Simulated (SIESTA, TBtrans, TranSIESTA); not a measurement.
# 4 layers of MgO(001) between Fe(100) leads: electron transport, part 6 of 6

The experiment to be met: epitaxial Fe/MgO/Fe(001) junctions reach 405 % at room temperature with 1.50 nm of MgO and 914 % at 3 K with 2.18 nm (Exceeding 400% tunnel magnetoresistance at room temperature in epitaxial Fe/MgO/Fe(001) junctions (2021), arXiv 2011.08739). Aim: the magnetoresistance of 4 layers of MgO(001) between Fe(100) leads. The current runs along the third cell vector; the first and last atoms are layers of the leads.

SIESTA 5.4.2, TranSIESTA 5.4.2 and TBtrans 5.4.2; PBE, numerical atomic orbitals (SZP), PseudoDojo norm-conserving files converted to PSML; Green functions with half-infinite leads (the session's first sound run).

So far, conductance (G₀): step 4 (transmission at zero bias, case parallel) 0.00393; step 12 (other starting moments, case antiparallel) 1.0e-4.

### 13. Self-consistent junction under bias, case antiparallel, bias 0.25 V

This step: PBE, numerical atomic orbitals (SZP), PseudoDojo norm-conserving files converted to PSML; open system by non-equilibrium Green functions (TranSIESTA 5.4.2).

Moments antiparallel. At this level the bias starts from its own zero-bias density: 0.25 V.

Input file DEV.fdf:

```
SystemLabel DEV
NumberOfAtoms 24
NumberOfSpecies 3
%block ChemicalSpeciesLabel
  1 26 Fe
  2 8 O
  3 12 Mg
%endblock ChemicalSpeciesLabel
LatticeConstant 1.0 Ang
%block LatticeVectors
  2.830000 0.000000 0.000000
  0.000000 2.830000 0.000000
  0.000000 0.000000 31.845000
%endblock LatticeVectors
AtomicCoordinatesFormat Ang
%block AtomicCoordinatesAndAtomicSpecies
  0.000000 0.000000 0.707500 1
  1.415000 1.415000 2.122500 1
  0.000000 0.000000 3.537500 1
  1.415000 1.415000 4.952500 1
  0.000000 0.000000 6.367500 1
  1.415000 1.415000 7.782500 1
  0.000000 0.000000 9.197500 1
  1.415000 1.415000 10.612500 1
  1.415000 1.415000 12.772500 2
  0.000000 0.000000 12.772500 3
  0.000000 0.000000 14.872500 2
  1.415000 1.415000 14.872500 3
  1.415000 1.415000 16.972500 2
  0.000000 0.000000 16.972500 3
  0.000000 0.000000 19.072500 2
  1.415000 1.415000 19.072500 3
  0.000000 0.000000 21.232500 1
  1.415000 1.415000 22.647500 1
  0.000000 0.000000 24.062500 1
  1.415000 1.415000 25.477500 1
  0.000000 0.000000 26.892500 1
  1.415000 1.415000 28.307500 1
  0.000000 0.000000 29.722500 1
  1.415000 1.415000 31.137500 1
%endblock AtomicCoordinatesAndAtomicSpecies
%block DM.InitSpin
  1 2.50
  2 2.50
  3 2.50
  4 2.50
  5 2.50
  6 2.50
  7 2.50
  8 2.50
  17 -2.50
  18 -2.50
  19 -2.50
  20 -2.50
  21 -2.50
  22 -2.50
  23 -2.50
  24 -2.50
%endblock DM.InitSpin
XC.Functional GGA
XC.Authors PBE
PAO.BasisSize SZP
PAO.EnergyShift 0.01 Ry
PAO.SplitNorm 0.15
Mesh.Cutoff 300 Ry
ElectronicTemperature 300 K
Spin polarized
MaxSCFIterations 120
SCF.MustConverge true
SCF.DM.Tolerance 0.002
SCF.H.Tolerance 0.03 eV
TS.SCF.DM.Tolerance 0.0001
TS.SCF.H.Tolerance 3.675e-04 Ry
SCF.Mixer.Method Pulay
SCF.Mixer.Weight 0.05
SCF.Mixer.History 4
WriteMullikenPop 1
%block kgrid.MonkhorstPack
  10 0 0 0.0
  0 10 0 0.0
  0 0 2 0.0
%endblock kgrid.MonkhorstPack
%block TS.Elecs
  Left
  Right
%endblock TS.Elecs
%block TS.Elec.Left
  HS ELEC.TSHS
  DM-init bulk
  chemical-potential Left
  semi-inf-direction -A3
  electrode-position 1
  bulk true
  Eta 0.0001 eV
  Out-of-core true
  tbt.Out-of-core false
%endblock TS.Elec.Left
%block TS.Elec.Right
  HS ELECR.TSHS
  DM-init bulk
  chemical-potential Right
  semi-inf-direction +A3
  electrode-position end -1
  bulk true
  Eta 0.0001 eV
  Out-of-core true
  tbt.Out-of-core false
%endblock TS.Elec.Right
%block TS.ChemPots
  Left
  Right
%endblock TS.ChemPots
%block TS.ChemPot.Left
  mu V/2
  contour.eq
    begin
      C-Left
      T-Left
    end
%endblock TS.ChemPot.Left
%block TS.Contour.C-Left
  part circle
  from -110.0 eV + V/2 to -10 kT + V/2
  points 40
  method g-legendre
%endblock TS.Contour.C-Left
%block TS.Contour.T-Left
  part tail
  from prev to inf
  points 10
  method g-fermi
%endblock TS.Contour.T-Left
%block TS.ChemPot.Right
  mu -V/2
  contour.eq
    begin
      C-Right
      T-Right
    end
%endblock TS.ChemPot.Right
%block TS.Contour.C-Right
  part circle
  from -110.0 eV - V/2 to -10 kT - V/2
  points 40
  method g-legendre
%endblock TS.Contour.C-Right
%block TS.Contour.T-Right
  part tail
  from prev to inf
  points 10
  method g-fermi
%endblock TS.Contour.T-Right
TS.Elecs.Neglect.Principal true
TS.Contours.Eq.Pole 2.5 eV
%block TS.Contours.nEq
  neq
%endblock TS.Contours.nEq
%block TS.Contour.nEq.neq
  part line
  from -|V|/2 - 5 kT to |V|/2 + 5 kT
  delta 0.02 eV
  method mid-rule
%endblock TS.Contour.nEq.neq
Diag.ParallelOverK true
SaveElectrostaticPotential true
DM.UseSaveDM true
SolutionMethod transiesta
TS.Voltage 0.25 eV
TS.SCF.dQ.Converge false
TS.Contours.nEq.Eta 0.005 eV
```

On the command line:

```sh
$ OMP_NUM_THREADS=1 mpirun -n 4 siesta DEV.fdf > antiparallel.scf0.25.out
```

The log of the run:

```text
[...]
initatomlists: Number of atoms, orbitals, and projectors:     24   276   372
siesta: k-grid: Number of k-points = 116
ts: Voltage                                         =    0.2500 Volts
Attempting to read DM, EDM from TSDE file... Succeeded...
InitMesh: MESH = 30 x 30 x 360 = 324000
[...]
iscf     Eharris(eV)        E_KS(eV)     FreeEng(eV)     dDmax    Ef(eV) dHmax(eV)
[...]
ts-scf:   73   -79429.470411   -79429.469592   -79429.469592  0.000776 -3.901980  0.001895
ts-q:   127.612    95.568     0.423    95.568     0.423  0.251E-01  0.434E-02
[...]
ts-scf:   75   -79429.469467   -79429.469363   -79429.469363  0.000235 -3.901980  0.000336
ts-q:   127.612    95.568     0.423    95.568     0.423  0.251E-01  0.445E-02
ts-scf:   76   -79429.469790   -79429.469574   -79429.469574  0.000009 -3.901980  0.000612
[...]
SCF Convergence by DM+H criterion
max |DM_out - DM_in|         :     0.0000087321
max |H_out - H_in|      (eV) :     0.0006116512
     Q(TS) - Q(dev)          :     0.0250634193
SCF cycle converged after 76 iterations
Total charge                  [Q]  :    160.01476    160.01031    320.02506
Excess charge                [dQ]  :  2.50634E-02
siesta:         Total =  -62814.859958
siesta:         Fermi =      -3.901980
Job completed
```

Run time: 35 min. Hardware: 4 MPI ranks of Arm Neoverse V1, shared host; peak memory 0.91 GiB.

Electrostatic, planar mean. Potential energy less that at 0 V, bias 0.25 V against z:

z (Å), potential energy less that at 0 V, bias 0.25 V (eV) and a bar from the least value:
```
        0      0.125 ##############################
        1      0.125 ##############################
        2      0.125 ##############################
        3      0.125 ##############################
        4      0.125 ##############################
        5      0.125 ##############################
        6      0.125 ##############################
        7      0.125 ##############################
        8      0.125 ##############################
        9      0.125 ##############################
       10      0.126 ##############################
       11      0.126 ##############################
       12      0.108 ############################
       13      0.088 #########################
       14      0.058 ######################
       15      0.031 ###################
       16     -0.001 ###############
       17     -0.025 ############
       18     -0.055 ########
       19     -0.087 #####
       20     -0.109 ##
       21     -0.123 
       22     -0.124 
       23     -0.122 
       24     -0.123 
       25     -0.125 
       26     -0.125 
       27     -0.125 
       28     -0.125 
       29     -0.125 
       30     -0.126 
       31     -0.126
```

The open region is not held to a fixed charge; it ends 0.025 electron over neutrality, which is small. Between means over 1.5 Å inside either lead (below z = 10.6 and above 21.2 Å) the potential energy changes by 99.6 % of the bias.

### 14. Transmission and current under bias, case antiparallel, bias 0.25 V

This step: PBE, numerical atomic orbitals (SZP), PseudoDojo norm-conserving files converted to PSML; open system by non-equilibrium Green functions (TBtrans 5.4.2).

Input file TBT.fdf:

```
TS.Voltage 0.25 eV
%block TBT.k
  18 0 0 0.0
  0 18 0 0.0
  0 0 1 0.0
%endblock TBT.k
%block TBT.Contour.line
  from -1.02 eV to 1.02 eV
  delta 0.04 eV
  method mid-rule
%endblock TBT.Contour.line
TBT.T.Bulk true
TBT.DOS.Gf true
TBT.T.Eig 0
TBT.Elecs.Eta 0.0001 eV
%include DEV.fdf
```

On the command line:

```sh
$ OMP_NUM_THREADS=1 mpirun -n 4 tbtrans TBT.fdf > antiparallel.tbt0.25.out
```

The log of the run:

```text
[set-up: chosen lines alone; mixer, timer, moment and ruler lines and repeats of a warning are left out throughout]
                           *  WELCOME TO TBtrans  *
reinit: Reading from file TBT.fdf
reinit: System Label: DEV
tbt: Number of transport k-points = 164
tbt: Electronic temperature (reference)             =  300.0000 K
tbt: Voltage                                        =    0.2500 Volts
tbt:           >> Electrodes <<
tbt: >> Left
tbt:   Chemical shift                               =    0.125000 eV
[...]
Left principal cell is perfect!
 Right principal cell is perfect!
Region (12): [A]-device
  [ 7 -- 18 ]
  [ 1 -- 6 ]
  [ 19 -- 24 ]
  [ 14 -- 18 ]
Region (3): [TRI] device region
tbt: [memory] sum of electrode and sparse: 6.787 MB
tbt: Estimated file size of DEV.TBT_UP.nc: 8.912 MB
[...]
Currents (ensure entire Fermi function window):
Left -> Right, V [V] / I [A]: 0.250000     V / 0.110957E-08 A
Left -> Right, V [V] / P [W]: 0.250000     V / -.126876E-09 W
[...]
tbt: Estimated file size of DEV.TBT_DN.nc: 8.912 MB
[...]
Currents (ensure entire Fermi function window):
Left -> Right, V [V] / I [A]: 0.250000     V / 0.646412E-09 A
Left -> Right, V [V] / P [W]: 0.250000     V / -.669451E-10 W
```

Wall time 3.7 min (4 MPI ranks); peak memory 0.27 GiB.

Each spin; bias 0.25 V. The transmission by energy, zero at the mean Fermi level:

| energy (eV) | up | down |
| --- | --- | --- |
| -1.000 | 2.2e-4 | 9.2e-5 |
| -0.960 | 2.0e-4 | 1.0e-4 |
| -0.880 | 8.7e-5 | 6.2e-5 |
| -0.840 | 6.6e-5 | 6.5e-5 |
| -0.800 | 5.8e-5 | 5.4e-5 |
| -0.720 | 5.8e-5 | 4.8e-5 |
| -0.680 | 6.5e-5 | 5.8e-5 |
| -0.640 | 6.8e-5 | 5.4e-5 |
| -0.560 | 6.7e-5 | 5.7e-5 |
| -0.520 | 7.5e-5 | 5.8e-5 |
| -0.440 | 7.6e-5 | 6.1e-5 |
| -0.400 | 6.5e-5 | 6.8e-5 |
| -0.360 | 5.4e-5 | 1.1e-4 |
| -0.280 | 4.1e-5 | 7.6e-5 |
| -0.240 | 4.5e-5 | 9.2e-5 |
| -0.200 | 5.6e-5 | 9.1e-5 |
| -0.120 | 1.0e-4 | 6.6e-5 |
| -0.080 | 1.4e-4 | 5.5e-5 |
| -0.040 | 8.2e-5 | 4.5e-5 |
| 0.000 | 9.6e-5 | 4.5e-5 |
| 0.040 | 1.1e-4 | 5.6e-5 |
| 0.080 | 1.2e-4 | 7.8e-5 |
| 0.120 | 1.5e-4 | 9.5e-5 |
| 0.200 | 1.9e-4 | 3.4e-4 |
| 0.240 | 2.1e-4 | 1.1e-4 |
| 0.280 | 2.3e-4 | 1.3e-4 |
| 0.360 | 2.8e-4 | 1.7e-4 |
| 0.400 | 3.7e-4 | 2.0e-4 |
| 0.440 | 4.6e-4 | 2.2e-4 |
| 0.520 | 5.7e-4 | 2.8e-4 |
| 0.560 | 6.2e-4 | 3.0e-4 |
| 0.640 | 8.3e-4 | 4.4e-4 |
| 0.680 | 9.1e-4 | 5.5e-4 |
| 0.720 | 9.9e-4 | 6.3e-4 |
| 0.800 | 0.00115 | 7.7e-4 |
| 0.840 | 0.00125 | 8.5e-4 |
| 0.880 | 0.00137 | 0.00102 |
| 0.960 | 0.00172 | 0.00129 |
| 1.000 | 0.00195 | 0.00138 |

The current is 1.76 nA for both spins, so I/V is 9.1e-5 G0. TBtrans prints each spin apart. By hand: Landauer's sum over the window from -0.125 to 0.125 eV: T (mean of the spins) at five even points is 8.4e-5, 8.4e-5, 7.1e-5, 9.3e-5, 1.3e-4, Simpson's rule gives a mean of 8.8e-5, and I ≈ 77.48 µS × 8.8e-5 × 0.25 V = 1.71 nA, with sharp Fermi edges.

### 15. Self-consistent junction under bias, case antiparallel, bias 0.5 V

This step: PBE, numerical atomic orbitals (SZP), PseudoDojo norm-conserving files converted to PSML; open system by non-equilibrium Green functions (TranSIESTA 5.4.2).

Moments antiparallel. The bias moves on to 0.5 V from the last converged density.

Changes to DEV.fdf since step 13:

```diff
@@ -167,3 +167,3 @@
 SolutionMethod transiesta
-TS.Voltage 0.25 eV
+TS.Voltage 0.5 eV
 TS.SCF.dQ.Converge false
```

On the command line:

```sh
$ OMP_NUM_THREADS=1 mpirun -n 4 siesta DEV.fdf > antiparallel.scf0.5.out
```

The log of the run:

```text
[...]
initatomlists: Number of atoms, orbitals, and projectors:     24   276   372
siesta: k-grid: Number of k-points = 116
ts: Voltage                                         =    0.5000 Volts
Attempting to read DM, EDM from TSDE file... Succeeded...
InitMesh: MESH = 30 x 30 x 360 = 324000
[...]
iscf     Eharris(eV)        E_KS(eV)     FreeEng(eV)     dDmax    Ef(eV) dHmax(eV)
[...]
ts-scf:   57   -79429.457683   -79429.452251   -79429.452251  0.000408 -3.901980  0.008869
ts-q:   127.612    95.568     0.423    95.568     0.423  0.251E-01  0.235E-02
[...]
ts-scf:   59   -79429.453993   -79429.453467   -79429.453467  0.000211 -3.901980  0.002816
ts-q:   127.612    95.568     0.423    95.568     0.423  0.251E-01  0.243E-02
ts-scf:   60   -79429.455243   -79429.454351   -79429.454351  0.000052 -3.901980  0.002455
[...]
SCF Convergence by DM+H criterion
max |DM_out - DM_in|         :     0.0000520189
max |H_out - H_in|      (eV) :     0.0024549620
     Q(TS) - Q(dev)          :     0.0250898325
SCF cycle converged after 60 iterations
Total charge                  [Q]  :    160.01376    160.01133    320.02509
Excess charge                [dQ]  :  2.50898E-02
siesta:         Total =  -62814.844735
siesta:         Fermi =      -3.901980
Job completed
```

Elapsed: 30 min, on 4 MPI ranks; peak memory 0.91 GiB.

Electrostatic, planar mean. The potential energy less that at 0 V, bias 0.5 V by z:

z (Å), potential energy less that at 0 V, bias 0.5 V (eV) and a bar from the least value:
```
        0      0.250 ##############################
        1      0.250 ##############################
        2      0.250 ##############################
        3      0.250 ##############################
        4      0.250 ##############################
        5      0.251 ##############################
        6      0.251 ##############################
        7      0.251 ##############################
        8      0.252 ##############################
        9      0.252 ##############################
       10      0.253 ##############################
       11      0.254 ##############################
       12      0.221 ############################
       13      0.185 ##########################
       14      0.128 #######################
       15      0.077 ####################
       16      0.015 ################
       17     -0.040 #############
       18     -0.107 #########
       19     -0.177 #####
       20     -0.222 ##
       21     -0.249 
       22     -0.254 
       23     -0.251 
       24     -0.250 
       25     -0.251 
       26     -0.251 
       27     -0.251 
       28     -0.251 
       29     -0.251 
       30     -0.251 
       31     -0.251
```

The open region is not held to a fixed charge; it ends 0.025 electron over neutrality, which is small. Between means over 1.5 Å inside either lead (below z = 10.6 and above 21.2 Å) the potential energy changes by 101 % of the bias.

### 16. Transmission and current under bias, case antiparallel, bias 0.5 V

This step: PBE, numerical atomic orbitals (SZP), PseudoDojo norm-conserving files converted to PSML; open system by non-equilibrium Green functions (TBtrans 5.4.2).

Changes to TBT.fdf since step 14:

```diff
@@ -1,2 +1,2 @@
-TS.Voltage 0.25 eV
+TS.Voltage 0.5 eV
 %block TBT.k
```

On the command line:

```sh
$ OMP_NUM_THREADS=1 mpirun -n 4 tbtrans TBT.fdf > antiparallel.tbt0.5.out
```

The log of the run:

```text
[set-up: chosen lines alone; mixer, timer, moment and ruler lines and repeats of a warning are left out throughout]
                           *  WELCOME TO TBtrans  *
reinit: Reading from file TBT.fdf
reinit: System Label: DEV
tbt: Number of transport k-points = 164
tbt: Electronic temperature (reference)             =  300.0000 K
tbt: Voltage                                        =    0.5000 Volts
tbt:           >> Electrodes <<
tbt: >> Left
tbt:   Chemical shift                               =    0.250000 eV
[...]
Left principal cell is perfect!
 Right principal cell is perfect!
Region (12): [A]-device
  [ 7 -- 18 ]
  [ 1 -- 6 ]
  [ 19 -- 24 ]
  [ 14 -- 18 ]
Region (3): [TRI] device region
tbt: [memory] sum of electrode and sparse: 6.787 MB
tbt: Estimated file size of DEV.TBT_UP.nc: 8.912 MB
[...]
Currents (ensure entire Fermi function window):
Left -> Right, V [V] / I [A]: 0.500000     V / 0.591480E-08 A
Left -> Right, V [V] / P [W]: 0.500000     V / -.162131E-08 W
[...]
tbt: Estimated file size of DEV.TBT_DN.nc: 8.912 MB
[...]
Currents (ensure entire Fermi function window):
Left -> Right, V [V] / I [A]: 0.500000     V / 0.154642E-08 A
Left -> Right, V [V] / P [W]: 0.500000     V / -.380418E-09 W
```

It took 3.5 min on 4 MPI ranks; peak memory 0.27 GiB.

Each spin; bias 0.5 V. The transmission by energy, zero at the mean Fermi level:

| energy (eV) | up | down |
| --- | --- | --- |
| -1.000 | 1.5e-4 | 7.8e-5 |
| -0.960 | 1.9e-4 | 6.3e-5 |
| -0.920 | 2.7e-4 | 5.8e-5 |
| -0.880 | 1.8e-4 | 5.4e-5 |
| -0.840 | 8.5e-5 | 5.7e-5 |
| -0.800 | 7.0e-5 | 6.0e-5 |
| -0.720 | 6.3e-5 | 5.8e-5 |
| -0.680 | 5.1e-5 | 5.3e-5 |
| -0.640 | 6.6e-5 | 5.0e-5 |
| -0.560 | 6.4e-5 | 4.7e-5 |
| -0.520 | 5.5e-5 | 4.8e-5 |
| -0.440 | 3.8e-5 | 5.2e-5 |
| -0.400 | 3.6e-5 | 5.1e-5 |
| -0.360 | 4.4e-5 | 5.3e-5 |
| -0.280 | 1.0e-4 | 6.8e-5 |
| -0.240 | 1.1e-4 | 1.0e-4 |
| -0.200 | 0.00164 | 6.9e-5 |
| -0.120 | 9.2e-5 | 9.9e-5 |
| -0.080 | 1.1e-4 | 9.5e-5 |
| -0.040 | 1.2e-4 | 9.2e-5 |
| 0.000 | 1.4e-4 | 7.3e-5 |
| 0.040 | 1.6e-4 | 6.2e-5 |
| 0.080 | 1.8e-4 | 5.0e-5 |
| 0.120 | 7.6e-4 | 4.9e-5 |
| 0.200 | 2.3e-4 | 8.0e-5 |
| 0.240 | 2.5e-4 | 1.0e-4 |
| 0.280 | 3.4e-4 | 1.5e-4 |
| 0.360 | 4.6e-4 | 1.1e-4 |
| 0.400 | 5.0e-4 | 1.3e-4 |
| 0.440 | 5.5e-4 | 1.5e-4 |
| 0.520 | 7.4e-4 | 2.1e-4 |
| 0.560 | 8.3e-4 | 0.00922 |
| 0.640 | 9.2e-4 | 2.9e-4 |
| 0.680 | 1.0e-3 | 3.2e-4 |
| 0.720 | 0.00108 | 3.6e-4 |
| 0.800 | 0.00125 | 5.9e-4 |
| 0.840 | 0.00145 | 6.9e-4 |
| 0.880 | 0.00163 | 7.7e-4 |
| 0.960 | 0.00216 | 9.3e-4 |
| 1.000 | 0.00256 | 0.00112 |

The current is 7.46 nA for both spins, so I/V is 1.9e-4 G0. TBtrans prints each spin apart. One point of the energy grid, at -0.20 eV, carries about 31 % of the thermally weighted sum, so the grid doesn't resolve T(E) there and the value is uncertain.

### 17. The I-V curve, case antiparallel

This step: PBE, numerical atomic orbitals (SZP), PseudoDojo norm-conserving files converted to PSML; open system by non-equilibrium Green functions (SIESTA post-processed).

Table of current through one cell, both spins by bias:

| bias (V) | self-consistent (nA) | from the zero-bias transmission (nA) |
| --- | --- | --- |
| 0.000 | 0 | 0 |
| 0.250 | 1.76 | 3.32 |
| 0.500 | 7.46 | 10.4 |

### 18. Magnetoresistance

This step: magnetoresistance from the two alignments (SIESTA post-processed).

The two alignments give the magnetoresistance, (G parallel − G antiparallel) / G antiparallel.

Numbers from this step:

* conductance, parallel: 0.003930 G₀
* conductance, antiparallel: 1.03e-4 G₀
* magnetoresistance: 3733 %

### 19. Outcome

```
conductance, parallel          : 0.00393 G₀
conductance, antiparallel      : 1.0e-4 G₀
current at 0.5 V, parallel     : 97.3 nA
current at 0.5 V, antiparallel : 7.46 nA
magnetoresistance              : 3733 %
```

**Reading.** Turning one lead's moments takes the conductance from 0.00393 to 1.0e-4 G0, a magnetoresistance of (0.003930 − 1.03e-4) / 1.03e-4 = 3733 %. Against the measured 405 to 914 %, the computed 3733 % is far larger: the model has no disorder, vacancies, magnons or spin-orbit coupling, which mostly add antiparallel current in real samples. In the case parallel the junction passes 0.29 % of what the lead's channels allow, which is tunnelling. A band edge or a sharp feature lies within a few thermal energies of the Fermi level, so the conductance differs from T(E_F), and it and the thermopower move with small shifts of the levels. Its spin polarisation (up − down)/(up + down) at the Fermi level is 79 %, and it runs from -41 to 94 % within 0.08 eV. At 0.5 V the self-consistent current is 0.76 times what the zero-bias transmission gives. At 0.5 V, 100 % of the bias drops between the leads' faces. The geometry stands as built, unrelaxed; at zero bias the first case bears forces up to 1.3 eV/Å on atoms away from the electrode layers. In the case parallel T(E), summed over spins, doesn't run one way near the Fermi level; it lies from 0.0049 to 0.017 within 0.08 eV. The transverse mesh and the energy step were not refined, so the conductance is not shown to be converged. TranSIESTA warns that the electrodes have fewer than the 20 k-points along the current that it recommends. The barrier is strained to the lead's lattice, with one termination and registry; semilocal functionals give it too small a gap. Moments are collinear throughout. Of the session's 18 records, 1 is not shown: repeated electrode runs and relaxations, cycles of the same form as earlier ones, some side tests of settings, or summaries that rest on unsound runs.

[Logs are printed without paths, hosts, clocks, repeated set-up lines and the standing remarks that a program may print on its own settings, such as how far it seeks lower states.]

[Hosts, paths, dates, database ids (printed as entryN), source tags and the programs' standing remarks are cut or masked in the printed files.]

[The hand estimate by Mott's formula is printed only where it lies within 25 % of the full integral.]
